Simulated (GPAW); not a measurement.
# LiH: optical spectrum from first principles

Aim: the dielectric function of LiH, and the optical constants that follow from it. The cell comes from an older database entry, whose edges can differ from later determinations, mostly by under a per cent.

Program: GPAW 26.7.0. Level of theory: DFT, PBE, plane-wave PAW (GPAW data sets), scalar-relativistic, RPA, optical limit. Results are calculated unless marked as measured.

The database entry behind the starting cell differs from later determinations by our own check (the deuteride, about 0.2 % short), so it need not match the best structure at ambient conditions.

## Step 1: Set-up

The structure is cubic, space group Fm-3m (No. 225). Conventional cell: a = 4.074 Å, b = 4.074 Å, c = 4.074 Å, α = 90.00°, β = 90.00°, γ = 90.00°. Nearest to Li lie 6 H at 2.04 Å. H has 6 Li at 2.04 Å nearest. Farther neighbours are not listed.

## Step 2: Ground state

First the ground state: is it a metal or has it a gap?

This step: DFT, PBE, plane-wave PAW (GPAW data sets), scalar-relativistic, ground state (GPAW 26.7.0).

File gs.py:

```python
from ase import Atoms
from ase.dft.bandgap import bandgap
from gpaw import GPAW, PW, FermiDirac

atoms = Atoms(['Li', 'H'],
              cell=[[0.000000000000, 2.036750000000, 2.036750000000],
                    [2.036750000000, 0.000000000000, 2.036750000000],
                    [2.036750000000, 2.036750000000, 0.000000000000]],
              scaled_positions=[[0.000000000000, 0.000000000000, 0.000000000000],
                                [0.500000000000, 0.500000000000, 0.500000000000]],
              pbc=[True, True, True])
atoms.calc = GPAW(mode=PW(500), xc='PBE', kpts={'size': (9, 9, 9), 'gamma': True},
                  occupations=FermiDirac(0.05), maxiter=150, txt='gs.txt')
print('energy (eV)', atoms.get_potential_energy())
print('Fermi level (eV)', atoms.calc.get_fermi_level())
print('valence electrons', atoms.calc.get_number_of_electrons())
print('gap (eV)', bandgap(atoms.calc, output=None)[0])
print('direct gap (eV)', bandgap(atoms.calc, direct=True, output=None)[0])
atoms.calc.write('gs.gpw')
```

On the command line:

```
$ OMP_NUM_THREADS=1 python gs.py
```

Numbers of over 12 decimals in the logs are rounded to 6 here.

Output:

```text
__  _  _
 | _ |_)|_||  |
 |__||  | ||/\| - 26.7.0

Versions:
  Python: 3.12.14
  ASE:    3.29.0
  Numpy:  2.5.5
  Scipy:  1.18.1
  Libxc:  7.0.0

Input parameters:
  mode=PW(ecut=500.0),
  kpts=MonkhorstPack(size=(9, 9, 9), gamma=True),
  maxiter=150,
  occupations=Occupations(name='fermi-dirac', width=0.05, fixmagmom=False),
  xc=XC(name='PBE')

Diagonalizing LCAO Hamiltonian
Converting LCAO to pw mode

              H

       Li

Atoms  # Å, Bohr magnetons
|   | symbol |        x |        y |        z |    initial magnetic moments |
| 0 |     Li | 0.000000 | 0.000000 | 0.000000 | ( 0.0000,  0.0000,  0.0000) |
| 1 |      H | 2.036750 | 2.036750 | 2.036750 | ( 0.0000,  0.0000,  0.0000) |

Unit cell  # Å
| periodic |        x |        y |        z |  lengths |    angles |
|      yes | 0.000000 | 2.036750 | 2.036750 | 2.880399 | 60.000000 |
|      yes | 2.036750 | 0.000000 | 2.036750 | 2.880399 | 60.000000 |
|      yes | 2.036750 | 2.036750 | 0.000000 | 2.880399 | 60.000000 |

Number of symmetries: 48
Symmetry operations  # r_c * U_cc + t_c -> r_c
|    | kind |            matrix            |
|  0 |  σ   |  1, 0, 0,  1, 0,-1,  1,-1, 0 |
|  1 |  C2  |  1, 0, 0,  1,-1, 0,  1, 0,-1 |
|  2 |  E   |  1, 0, 0,  0, 1, 0,  0, 0, 1 |
|  3 |  σ   |  1, 0, 0,  0, 0, 1,  0, 1, 0 |
|  4 |  C4  |  1, 0,-1,  1, 0, 0,  1,-1, 0 |
|  5 |  S6  |  1, 0,-1,  1,-1, 0,  1, 0, 0 |
|  6 |  σ   |  1, 0,-1,  0, 1,-1,  0, 0,-1 |
|  7 |  C3  |  1, 0,-1,  0, 0,-1,  0, 1,-1 |
|  8 |  S6  |  1,-1, 0,  1, 0, 0,  1, 0,-1 |
|  9 |  C4  |  1,-1, 0,  1, 0,-1,  1, 0, 0 |
| 10 |  C3  |  1,-1, 0,  0,-1, 1,  0,-1, 0 |
| 11 |  σ   |  1,-1, 0,  0,-1, 0,  0,-1, 1 |
| 12 |  σ   |  0, 1, 0,  1, 0, 0,  0, 0, 1 |
| 13 |  C4  |  0, 1, 0,  0, 1,-1, -1, 1, 0 |
| 14 |  C3  |  0, 1, 0,  0, 0, 1,  1, 0, 0 |
| 15 |  S6  |  0, 1, 0, -1, 1, 0,  0, 1,-1 |
| 16 |  C2  |  0, 1,-1,  1, 0,-1,  0, 0,-1 |
| 17 |  σ   |  0, 1,-1,  0, 1, 0, -1, 1, 0 |
| 18 |  S4  |  0, 1,-1,  0, 0,-1,  1, 0,-1 |
| 19 |  C4  |  0, 1,-1, -1, 1, 0,  0, 1, 0 |
| 20 |  C3  |  0, 0, 1,  1, 0, 0,  0, 1, 0 |
| 21 |  σ   |  0, 0, 1,  0, 1, 0,  1, 0, 0 |
| 22 |  S6  |  0, 0, 1,  0,-1, 1, -1, 0, 1 |
| 23 |  C4  |  0, 0, 1, -1, 0, 1,  0,-1, 1 |
| 24 |  S4  |  0, 0,-1,  1, 0,-1,  0, 1,-1 |
| 25 |  C3  |  0, 0,-1,  0, 1,-1,  1, 0,-1 |
| 26 |  C2  |  0, 0,-1,  0,-1, 0, -1, 0, 0 |
| 27 |  S6  |  0, 0,-1, -1, 0, 0,  0,-1, 0 |
| 28 |  S4  |  0,-1, 1,  1,-1, 0,  0,-1, 0 |
| 29 |  C4  |  0,-1, 1,  0, 0, 1, -1, 0, 1 |
| 30 |  C2  |  0,-1, 1,  0,-1, 0,  1,-1, 0 |
| 31 |  σ   |  0,-1, 1, -1, 0, 1,  0, 0, 1 |
| 32 |  C3  |  0,-1, 0,  1,-1, 0,  0,-1, 1 |
| 33 |  S6  |  0,-1, 0,  0, 0,-1, -1, 0, 0 |
| 34 |  S4  |  0,-1, 0,  0,-1, 1,  1,-1, 0 |
| 35 |  C2  |  0,-1, 0, -1, 0, 0,  0, 0,-1 |
| 36 |  C2  | -1, 1, 0,  0, 1, 0,  0, 1,-1 |
| 37 |  S6  | -1, 1, 0,  0, 1,-1,  0, 1, 0 |
| 38 |  S4  | -1, 1, 0, -1, 0, 1, -1, 0, 0 |
| 39 |  C3  | -1, 1, 0, -1, 0, 0, -1, 0, 1 |
| 40 |  S6  | -1, 0, 1,  0, 0, 1,  0,-1, 1 |
| 41 |  C2  | -1, 0, 1,  0,-1, 1,  0, 0, 1 |
| 42 |  C3  | -1, 0, 1, -1, 1, 0, -1, 0, 0 |
| 43 |  S4  | -1, 0, 1, -1, 0, 0, -1, 1, 0 |
| 44 |  C2  | -1, 0, 0,  0, 0,-1,  0,-1, 0 |
| 45 |  i   | -1, 0, 0,  0,-1, 0,  0, 0,-1 |
| 46 |  σ   | -1, 0, 0, -1, 1, 0, -1, 0, 1 |
| 47 |  C2  | -1, 0, 0, -1, 0, 1, -1, 1, 0 |

BZ-sampling:
  Number of BZ points: 729
  Number of IBZ points: 35

  Monkhorst-Pack size: [9, 9, 9]
  Monkhorst-Pack shift: [0, 0, 0]

K-points  # in reciprocal-cell coordinates
|     |                                coordinates |     weight |
|   0 | (  0.00000000,   0.00000000,   0.00000000) | 0.00137174 |
|   1 | (  0.11111111,   0.11111111,   0.00000000) | 0.00823045 |
|   2 | (  0.11111111,   0.11111111,   0.11111111) | 0.01097394 |
|   3 | (  0.22222222,   0.11111111,   0.11111111) | 0.01646091 |
|   4 | (  0.22222222,   0.22222222,   0.00000000) | 0.00823045 |
|   5 | (  0.22222222,   0.22222222,   0.11111111) | 0.03292181 |
|   6 | (  0.22222222,   0.22222222,   0.22222222) | 0.01097394 |
|   7 | (  0.33333333,   0.22222222,   0.11111111) | 0.03292181 |
|   8 | (  0.33333333,   0.22222222,   0.22222222) | 0.03292181 |
|   9 | (  0.33333333,   0.33333333,  -0.33333333) | 0.01646091 |
| ... |                                            |            |
|  34 | (  0.44444444,   0.44444444,   0.44444444) | 0.01097394 |

Plane wave coefficients: 440
Cutoff: 500.0 eV

Spin-components: 1 (collinear spins)
Bands:           5
Projectors:      6
Spin-degeneracy: 2
Datatype:        complex128

Parallelization:
  kpt:    1
  domain: 1
  band:   1

Density:
  Valence electrons: 2.0
  Components: 1
  Grid points: [15 15 15]
  Charge: 0.0  # |e|

Potential:
  Grid points: [15 15 15]

species:
  Li:
    name:    Lithium
    id:
    Z:       3.0
    valence: 1
    core:    2
    charge:  0.0  # [|e|]
    compensation charges:
      type: gauss
      rc: 0.33  # [Å]
      lmax: 2
    cutoffs:
      filter: 1.91  # [Å]
      core: 2.55  # [Å]
    projectors
    | kind |    occ | energy [eV] | rcut [Å] |
    |   2s |  1.000 |      -2.874 |    1.058 |
    |   2p |  0.000 |      -1.090 |    1.058 |
    |    s |        |      24.337 |    1.058 |

    Using partial waves for Li as LCAO basis

  H:
    name:    Hydrogen
    id:
    Z:       1.0
    valence: 1
    core:    0
    charge:  0.0  # [|e|]
    compensation charges:
      type: gauss
      rc: 0.15  # [Å]
      lmax: 2
    cutoffs:
      filter: 0.85  # [Å]
      core: 0.53  # [Å]
    projectors
    | kind |    occ | energy [eV] | rcut [Å] |
    |   1s |  1.000 |      -6.494 |    0.476 |
    |    s |        |      20.717 |    0.476 |
    |    p |        |       0.000 |    0.476 |

    Using partial waves for H as LCAO basis

Reference energy: -215.277982  # eV

eigensolver:
  PPCG
  Converge bands: occupied
  niter=2

density mixing:
  MSR1-Mixer
  Pratt-step length: 0.05
  Maximum mixing coefficient: 0.75
  Old densities: 10
  SVD Regularization: 0.005
  Good broyden scale: 1.0
  Trust region scale: 1.0
  Backstep threshold: 4.0
  History deletion threshold: 6.0
  Fourier metric: weight=20.0, sigma=0.015

occupation numbers:
  Fermi-Dirac:
    width: 0.0500  # eV

poisson solver:
  ecut: 4000.0  # eV

xc functional:
  name: PBE with 2 nearest neighbor stencil

convergence criteria:
- Maximum [total energy] change in last 3 cyles: 0.0005 eV / valence electron
- Maximum integral of absolute [dens]ity change: 0.0001 electrons / valence electron
- Maximum integral of absolute [eigenst]ate change: 4e-08 eV^2 / valence electron
maximum number of iterations: 150

SCF iterations
|iter     |      energy | eigst |  dens |
|iter:   1||   -6.285846 | -0.39 |       |
|iter:   2||   -6.261004 | -3.13 | -0.56 |
|iter:   3||   -6.100709 | -2.19 | -0.59 |
|iter:   4||   -6.096783 | -3.21 | -1.26 |
|iter:   5||   -6.097037 | -4.26 | -1.96 |
|iter:   6||   -6.097056c| -5.47 | -2.65 |
|iter:   7||   -6.097055c| -7.40 | -4.21c|
|iter:   8||   -6.097055c| -7.44c| -4.58c|

Converged in 8 steps
SCF loop duration: 1.496 s (0.187 s/step)
Energy contributions relative to reference atoms: (reference = -215.277982)

Energy contributions:
  Kinetic:           5.295734
  Coulomb:          -5.594555
  Zero:             -0.011331
  External:          0.000000
  Xc:               -5.786903
  Entropy:          -0.000000
  Spinorbit:         0.000000
  ----------------------------
  Free energy:      -6.097055
  Extrapolated:     -6.097055

dipole moment: (-2.336718, -2.336718, -2.336718)  # |e|*Ang

Fermi level: 0.595
Eigenvalues  # (at kpt = [0.000, 0.000, 0.000])
| band index |      eig [eV] | occ [0-2] |
|          0 |        -5.648 |     2.000 |
|          1 |        15.091 |     0.000 |
|          2 |        17.137 |     0.000 |
|          3 |        17.137 |     0.000 |
|          4 |        17.137 |     0.000 |

Gap: 3.280 eV
Transition (v -> c):
  (s=0, k=29, n=0, [0.44, 0.44, -0.11]) -> (s=0, k=29, n=1, [0.44, 0.44, -0.11])
No difference between direct/indirect transitions

--- standard output ---
energy (eV) -6.097055
Fermi level (eV) 0.595337
valence electrons 2.0
gap (eV) 3.280426
direct gap (eV) 3.280426
```

The job ended after 3 s (1 thread of Arm Neoverse V1, shared host; peak memory 0.12 GiB).

Read-outs, printed or worked out from the files:

| Item | Value |
| --- | --- |
| energy | -6.097 eV |
| Fermi energy | 0.5953 eV |
| gap on the k-mesh | 3.280 eV |
| direct gap on the mesh | 3.280 eV |
| electrons | 2 |

There is a gap, 3.28 eV on this mesh (points off the mesh can give less), so no carriers' term is needed.

## Step 3: Bands for the response

At the fixed density, many empty bands are solved on the mesh of the response, since the spectrum sums over them.

This step: DFT, PBE, plane-wave PAW (GPAW data sets), scalar-relativistic, bands at fixed density (GPAW 26.7.0).

File nscf.py:

```python
from ase.dft.bandgap import bandgap
from gpaw import GPAW, FermiDirac

calc = GPAW('gs.gpw').fixed_density(kpts={'size': (15, 15, 15), 'gamma': True}, nbands=18, convergence={'bands': 12},
                                    occupations=FermiDirac(0.001), txt='nscf.txt')
print('gap (eV)', bandgap(calc, output=None)[0])
print('direct gap (eV)', bandgap(calc, direct=True, output=None)[0])
print('top band over the Fermi level (eV)', min(calc.get_eigenvalues(kpt=k)[11] for k in range(len(calc.get_ibz_k_points()))) - calc.get_fermi_level())
calc.write('full.gpw', mode='all')
```

On the command line:

```
$ OMP_NUM_THREADS=1 python nscf.py
```

Output:

```text
Diagonalizing LCAO Hamiltonian
Converting LCAO to pw mode
convergence criteria:
- Maximum integral of absolute [eigenst]ate change: 4e-08 eV^2 / valence electron
maximum number of iterations: 150

SCF iterations
|iter     |      energy | eigst |  dens |
|iter:   1||             | +3.65 |       |
|iter:   2||             | +1.68 |       |
|iter:   3||             | -1.25 |       |
|iter:   4||             | -3.39 |       |
|iter:   5||             | -5.85 |       |
|iter:   6||             | -7.10 |       |
|iter:   7||             | -8.04c|       |
SCF steps: 7
  __  _  _
 | _ |_)|_||  |
 |__||  | ||/\| - 26.7.0

Versions:
  Python: 3.12.14
  ASE:    3.29.0
  Numpy:  2.5.5
  Scipy:  1.18.1
  Libxc:  7.0.0

Input parameters:
  mode=PW(ecut=500.0),
  convergence={'bands': 12},
  gpts=array([15, 15, 15]),
  kpts=MonkhorstPack(size=(15, 15, 15), gamma=True),
  maxiter=150,
  nbands=18,
  occupations=Occupations(name='fermi-dirac', width=0.001, fixmagmom=False),
  parallel={},
  xc=XC(name='PBE')

--- standard output ---
gap (eV) 3.097547
direct gap (eV) 3.097547
top band over the Fermi level (eV) 27.088448
```

Elapsed: 11 s, on 1 thread; peak memory 0.14 GiB.

Numbers from this step:

| Quantity | Value |
| --- | --- |
| gap on the k-mesh | 3.098 eV |
| direct gap on the mesh | 3.098 eV |

## Step 4: Dielectric function, RPA

Local fields let the induced charge screen the field inside the cell, which as a rule lowers ε, most along directions where the density is uneven.

This step: DFT, PBE, plane-wave PAW (GPAW data sets), scalar-relativistic, RPA, optical limit (GPAW 26.7.0).

File df.py:

```python
from gpaw.response.df import DielectricFunction

df = DielectricFunction('full.gpw', frequencies={'type': 'nonlinear', 'domega0': 0.03, 'omega2': 8},
                        ecut=50,
                        eta=0.15,
                        nbands=12,
                        txt='df.txt')
for direction in ['x', 'z']:
    df.get_dielectric_function(xc='RPA', direction=direction, filename=f'df_{direction}.csv')
```

On the command line:

```
$ OMP_NUM_THREADS=1 python df.py
```

Output:

```text
Using integrator: PointIntegrator
NonLinearFrequencyDescriptor(from 0.000 to 46.898 eV, 457 points)
Nonperiodic BCs:  [False False False]
Using integrator: PointIntegrator
NonLinearFrequencyDescriptor(from 0.000 to 46.898 eV, 457 points)
Nonperiodic BCs:  [False False False]

Calculating chi0 body with:
    Ground state adapter containing:
    Number of spins: 1
    Number of kpoints: 3375
    Number of irreducible kpoints: 120
    Number of completely occupied states: 1
    Number of partially occupied states: 1

    Linear response parametrization:
    q_c: [0.0, 0.0, 0.0]
    Number of frequency points: 457
    Planewave cutoff: 50.0
    Number of bands: 12
    Number of planewaves: 15
    Broadening (eta): 0.15

Integrating chi0 body.

Symmetries of q_c:
    Direct symmetries (Uq -> q): 48
    Indirect symmetries (TUq -> q): 0
In total 48 allowed symmetries.

120 groups of equivalent kpoints. 96.444444% reduction.

Integral kind: spectral function

Calculating chi0 optical extensions with:
    Ground state adapter containing:
    Number of spins: 1
    Number of kpoints: 3375
    Number of irreducible kpoints: 120
    Number of completely occupied states: 1
    Number of partially occupied states: 1

    Linear response parametrization:
    Number of frequency points: 457
    Planewave cutoff: 50.0
    Number of bands: 12
    Number of planewaves: 15
    Broadening (eta): 0.15
Integrating chi0 head and wings.

Symmetries of q_c:
    Direct symmetries (Uq -> q): 48
    Indirect symmetries (TUq -> q): 0
In total 48 allowed symmetries.

120 groups of equivalent kpoints. 96.444444% reduction.

Integral kind: spectral function wings
```

It took 2.5 s on 1 thread; peak memory 0.14 GiB.

This step gave:

- electronic dielectric constant ε∞, mean over x, y and z (by symmetry where fewer were run): 3.876
- main peak of Im epsilon, first axis: 7.196 eV

The Im ε, E ∥ x or z has structure finer than the step of the table below, so its rows give means over 0.5 eV, whole bins alone (the curve runs from 0 to 14.0 eV). Peaks (eV: height): 4.29: 3.78, 5.22: 4.27, 7.21: 5.62, 8.09: 4.46.

Values under the direct gap are tails of Lorentzian lines. The Im ε, E ∥ x or z by photon energy; means over each step:

| photon energy (eV) | Im ε, E ∥ x or z |
| --- | --- |
| 0.5 | 0.0162 |
| 1.0 | 0.0355 |
| 1.5 | 0.0631 |
| 2.0 | 0.113 |
| 2.5 | 0.254 |
| 3.0 | 1.21 |
| 3.5 | 2.76 |
| 4.0 | 3.29 |
| 4.5 | 2.75 |
| 5.0 | 3.72 |
| 5.5 | 3.13 |
| 6.0 | 3.74 |
| 6.5 | 4.49 |
| 7.0 | 5.02 |
| 7.5 | 4.13 |
| 8.0 | 4.03 |
| 8.5 | 2.80 |
| 9.0 | 2.03 |
| 9.5 | 1.92 |
| 10.0 | 1.34 |
| 10.5 | 0.951 |
| 11.0 | 1.14 |
| 11.5 | 1.02 |
| 12.0 | 1.02 |
| 12.5 | 0.839 |
| 13.0 | 0.870 |
| 13.5 | 0.678 |

Table of Re ε, E ∥ x or z by photon energy:

| photon energy (eV) | Re ε, E ∥ x or z |
| --- | --- |
| 0.0 | 3.88 |
| 0.5 | 3.90 |
| 1.0 | 3.99 |
| 1.5 | 4.14 |
| 2.0 | 4.42 |
| 2.5 | 4.94 |
| 3.0 | 6.00 |
| 3.5 | 5.67 |
| 4.0 | 4.30 |
| 4.5 | 2.73 |
| 5.0 | 4.03 |
| 5.5 | 2.54 |
| 6.0 | 3.77 |
| 6.5 | 2.00 |
| 7.0 | 2.04 |
| 7.5 | -0.122 |
| 8.0 | 0.102 |
| 8.5 | -1.09 |
| 9.0 | -0.655 |
| 9.5 | -0.560 |
| 10.0 | -0.872 |
| 10.5 | -0.219 |
| 11.0 | 0.0851 |
| 11.5 | -0.0326 |
| 12.0 | 0.0276 |
| 12.5 | -0.0213 |
| 13.0 | -0.0722 |
| 13.5 | -0.0103 |

The reflectivity at normal incidence, E ∥ x or z has structure finer than the step of the table below, so its rows give means over 0.25 eV, whole bins alone (the curve runs from 0 to 14.0 eV). Peaks (eV: height): 3.468: 20.8, 5.221: 21.1, 7.323: 32.9, 8.208: 35.7, 10.096: 37.7, 11.177: 19.8, 12.342: 20.9.

The reflectivity at normal incidence, E ∥ x or z by photon energy; means over each step:

| photon energy (eV) | reflectivity at normal incidence, E ∥ x or z (%) |
| --- | --- |
| 0.25 | 10.7 |
| 0.50 | 10.7 |
| 0.75 | 10.9 |
| 1.00 | 11.1 |
| 1.25 | 11.3 |
| 1.50 | 11.6 |
| 1.75 | 12.1 |
| 2.00 | 12.6 |
| 2.25 | 13.4 |
| 2.50 | 14.4 |
| 2.75 | 16.0 |
| 3.00 | 18.0 |
| 3.25 | 18.1 |
| 3.50 | 20.3 |
| 3.75 | 18.9 |
| 4.00 | 18.3 |
| 4.25 | 19.3 |
| 4.50 | 14.3 |
| 4.75 | 16.2 |
| 5.00 | 20.2 |
| 5.25 | 20.2 |
| 5.50 | 15.7 |
| 5.75 | 15.5 |
| 6.00 | 19.8 |
| 6.25 | 21.6 |
| 6.50 | 23.0 |
| 6.75 | 21.9 |
| 7.00 | 25.2 |
| 7.25 | 31.0 |
| 7.50 | 28.2 |
| 7.75 | 25.1 |
| 8.00 | 28.7 |
| 8.25 | 34.9 |
| 8.50 | 34.2 |
| 8.75 | 32.5 |
| 9.00 | 29.5 |
| 9.25 | 26.8 |
| 9.50 | 27.3 |
| 9.75 | 30.8 |
| 10.00 | 35.7 |
| 10.25 | 30.2 |
| 10.50 | 23.1 |
| 10.75 | 16.7 |
| 11.00 | 16.1 |
| 11.25 | 19.2 |
| 11.50 | 17.9 |
| 11.75 | 16.6 |
| 12.00 | 16.5 |
| 12.25 | 19.2 |
| 12.50 | 18.3 |
| 12.75 | 14.6 |
| 13.00 | 18.3 |
| 13.25 | 19.8 |
| 13.50 | 18.5 |
| 13.75 | 18.5 |

The Im ε, E ∥ x or z has structure finer than the step of the table below, so its rows give means over 0.5 eV, whole bins alone (the curve runs from 0 to 14.0 eV). Peaks (eV: height): without local fields 4.24: 4.48, 5.17: 5.21, 6.39: 6.21, 7.10: 6.42; with local fields 4.29: 3.78, 5.22: 4.27, 7.21: 5.62, 8.09: 4.46.

Values under the direct gap are tails of Lorentzian lines. Table of Im ε, E ∥ x or z by photon energy; means over each step:

| photon energy (eV) | without local fields | with local fields |
| --- | --- | --- |
| 0.5 | 0.0192 | 0.0162 |
| 1.0 | 0.0420 | 0.0355 |
| 1.5 | 0.0745 | 0.0631 |
| 2.0 | 0.133 | 0.113 |
| 2.5 | 0.298 | 0.254 |
| 3.0 | 1.40 | 1.21 |
| 3.5 | 3.26 | 2.76 |
| 4.0 | 3.91 | 3.29 |
| 4.5 | 3.29 | 2.75 |
| 5.0 | 4.69 | 3.72 |
| 5.5 | 3.79 | 3.13 |
| 6.0 | 4.89 | 3.74 |
| 6.5 | 5.56 | 4.49 |
| 7.0 | 5.97 | 5.02 |
| 7.5 | 4.47 | 4.13 |
| 8.0 | 4.20 | 4.03 |
| 8.5 | 2.60 | 2.80 |
| 9.0 | 1.97 | 2.03 |
| 9.5 | 1.83 | 1.92 |
| 10.0 | 1.18 | 1.34 |
| 10.5 | 0.947 | 0.951 |
| 11.0 | 1.17 | 1.14 |
| 11.5 | 0.997 | 1.02 |
| 12.0 | 0.940 | 1.02 |
| 12.5 | 0.732 | 0.839 |
| 13.0 | 0.717 | 0.870 |
| 13.5 | 0.529 | 0.678 |

The loss function −Im 1/ε at q → 0, E ∥ x or z has structure finer than the step of the table below, so its rows give means over 0.5 eV, whole bins alone (the curve runs from 0 to 14.0 eV). Peaks (eV: height): 10.74: 1.12, 12.50: 1.27.

Values under the direct gap are tails of Lorentzian lines. Table of loss function −Im 1/ε at q → 0, E ∥ x or z by energy loss; means over each step:

| energy loss (eV) | loss function −Im 1/ε at q → 0, E ∥ x or z |
| --- | --- |
| 0.5 | 0.00106 |
| 1.0 | 0.00223 |
| 1.5 | 0.00365 |
| 2.0 | 0.00571 |
| 2.5 | 0.0101 |
| 3.0 | 0.0348 |
| 3.5 | 0.0731 |
| 4.0 | 0.111 |
| 4.5 | 0.144 |
| 5.0 | 0.123 |
| 5.5 | 0.183 |
| 6.0 | 0.139 |
| 6.5 | 0.175 |
| 7.0 | 0.175 |
| 7.5 | 0.246 |
| 8.0 | 0.243 |
| 8.5 | 0.317 |
| 9.0 | 0.443 |
| 9.5 | 0.481 |
| 10.0 | 0.589 |
| 10.5 | 0.993 |
| 11.0 | 0.878 |
| 11.5 | 0.974 |
| 12.0 | 0.979 |
| 12.5 | 1.19 |
| 13.0 | 1.15 |
| 13.5 | 1.47 |

Optical constants at common wavelengths, from n + ik = √ε:

| wavelength (nm) | n | k | R (%) | 1/α |
| --- | --- | --- | --- | --- |
| 1550 | 1.99 | 0.007 | 10.9 | 18 µm |
| 1064 | 2.01 | 0.011 | 11.2 | 7.9 µm |
| 800 | 2.04 | 0.016 | 11.7 | 4.0 µm |
| 532 | 2.17 | 0.040 | 13.7 | 1.1 µm |
| 450 | 2.33 | 0.096 | 16.0 | 374 nm |
| 405 | 2.45 | 0.339 | 18.4 | 95 nm |
| 365 | 2.53 | 0.468 | 20.1 | 62 nm |

Below the direct gap, k and the depth come from the tails of the Lorentzian lines, not from transitions.

Rows near the edge hang on the gap, which this functional as a rule makes too small, and phonon-assisted absorption is left out.

## Step 5: Outcome

| Quantity | Value |
| --- | --- |
| electronic dielectric constant ε∞, mean over x, y and z (by symmetry where fewer were run) (RPA) | 3.88 |
| main peak of Im epsilon, first axis | 7.20 eV |

In words: At this level (PBE, RPA) LiH has ε∞ = 3.88 and n = 1.99 at 1550 nm, and Im ε peaks at 7.2 eV. On the mesh the gap is 3.10 eV and the least direct gap 3.10 eV. Local fields change the static value along x from 4.27 to 3.88 (-9 %). Distinct maxima of Im ε, read by a parabola through the highest points, lie at 5.20 eV (4.3), 6.42 eV (4.9), 7.20 eV (5.6) and 8.07 eV (4.5). Excitons and phonon-assisted transitions are missing; PBE gaps are as a rule too small, which pulls the onset down and ε∞ up. The sum runs over mesh points, so small or evenly spaced maxima can still be ripples of the mesh.

[Machine, clock and banner lines and Python warnings are left out of the logs.]

[Logs are printed without paths, hosts, clocks, repeated set-up lines and the standing remarks that a program may print on its own settings, such as how far it seeks lower states.]

[Hosts, paths, dates, database ids (printed as entryN), source tags and the programs' standing remarks are cut or masked in the printed files.]
